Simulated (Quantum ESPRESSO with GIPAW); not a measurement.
# Octahedral tilting in SrHfO3 seen by 87Sr

Starting from the cubic perovskite, neighbouring octahedra are turned by θ about [001] in opposite senses, in all three directions (tilt system a⁰a⁰c⁻). The cell and the cations are held, so the in-plane bonds lengthen as 1/cos θ. GIPAW with PBEsol and plane-wave PAW files from pslibrary 1.0.0 recipes (Hf spn, Sr spn, O n), cutoffs 55 and 330 Ry, a 5×5×5 mesh in every shielding run (Quantum ESPRESSO with GIPAW, a patched development version), without spin-orbit coupling. The atoms are held where the series puts them. The cells were built for this series from an entry of the Crystallography Open Database, taken as a prototype, and need not be stable phases.

One member of the series, SrHfO3 (I4/mcm) at 6 °, as used in the shielding run:

```
Hf Sr O
1.0
     0.00000    4.09000    4.09000
     4.09000    0.00000    4.09000
     4.09000    4.09000    0.00000
Hf Sr O
2 2 6
Direct
  0.00000 0.00000 0.00000
  0.50000 0.50000 0.50000
  0.25000 0.25000 0.25000
  0.75000 0.75000 0.75000
  0.77628 0.22372 0.27628
  0.27628 0.72372 0.22372
  0.25000 0.25000 0.75000
  0.22372 0.77628 0.72372
  0.72372 0.27628 0.77628
  0.75000 0.75000 0.25000
```

```tsv
angle θ (°)	θ² (deg²)	mean bond at Sr (Å)	σ_iso of Sr (ppm)
0	0.00	2.8921	2953.37
1.5	2.25	2.8922	2952.00
3	9.00	2.8927	?
4.5	20.25	2.8936	2941.21
6	36.00	2.8947	2932.05
7.5	56.25	2.8963	2920.62
9	81.00	2.8981	2907.13
10.5	110.25	2.9004	2891.73
12	144.00	2.9030	2874.58
```

**Task.** Fit σ_iso of Sr against x, the square of the angle in deg²; judge whether a straight line is enough, and predict the withheld row (x = 9.00 deg²).

1. The 8 known rows give Σx = 450.00, Σy = 23372.69, Σx² = 44327.2500 and Σxy = 1304270.4600.

2. Slope b = (nΣxy − ΣxΣy)/(nΣx² − (Σx)²) = -0.54922 and intercept a = (Σy − bΣx)/n = 2952.48 ppm.

3. Residuals y − a − bx, in the order of the table: +0.89, +0.76, -0.15, -0.66, -0.97, -0.86, -0.20, +1.19 ppm; r.m.s. 0.79 ppm, R² = 0.999. They bend, and a quadratic term takes most of them away: y = 2953.3153 − 0.6024856 x + 3.89964e-4 x², r.m.s. 0.065 ppm.

4. At x = 9.00 deg², inside the fitted range, the line gives 2947.54 ppm and the parabola 2947.92 ppm.

5. The run gives 2947.92 ppm. The line misses by -0.38 ppm, the parabola by less than the last digit shown; that is within twice the r.m.s. of the parabola. Verdict: a line is not enough; the parabola both fits and predicts better.

Between neighbouring rows of the full table the slope is -6.1 ppm for 10 deg² of θ² at the low end and -5.1 at the high end. Turning by −θ gives the same structure shifted by one cell, so a mean over an element is even in θ: hence the fit against θ². The macroscopic shape term is left out. It is common to all sites of a cell; for a sphere, judged roughly from the xx and yy parts of the valence susceptibility, it lies between 6.5 and 7.0 ppm in these runs.

Measured cost of this study's runs, whether or not they are used above (PBEsol, SrHfO3, 10 atoms, cutoff 55 Ry), on shared hosts:

| program | run | k-mesh | hardware | runs | wall time |
| --- | --- | --- | --- | --- | --- |
| Quantum ESPRESSO's pw.x | SCF | 4×4×4 | 4 MPI ranks of AMD EPYC (Zen 3) | 1 | 4.9 min |
| Quantum ESPRESSO's pw.x | SCF | 5×5×5 | 4 MPI ranks of AMD EPYC (Zen 3) | 1 | 6 min |
| Quantum ESPRESSO's gipaw.x | NMR shieldings | 5×5×5 | 4 MPI ranks of AMD EPYC (Zen 3) | 1 | 41 min |
| Quantum ESPRESSO's pw.x | SCF | 4×4×4 | 4 MPI ranks of Arm Neoverse V1 | 8 | 1.9 to 3.2 min each |
| Quantum ESPRESSO's pw.x | SCF | 5×5×5 | 4 MPI ranks of Arm Neoverse V1 | 8 | 2.5 to 5 min each |
| Quantum ESPRESSO's gipaw.x | NMR shieldings | 5×5×5 | 4 MPI ranks of Arm Neoverse V1 | 8 | 14 to 27 min each |

Each time is that of one step. Some steps read the files of earlier runs, which need not all be listed here.

[Logs are printed without paths, hosts, clocks, repeated set-up lines and the standing remarks that a program may print on its own settings, such as how far it seeks lower states.]

[Hosts, paths, dates, database ids (printed as entryN), source tags and the programs' standing remarks are cut or masked in the printed files.]

[This study's Quantum ESPRESSO runs used a patched development version (8.0dev).]
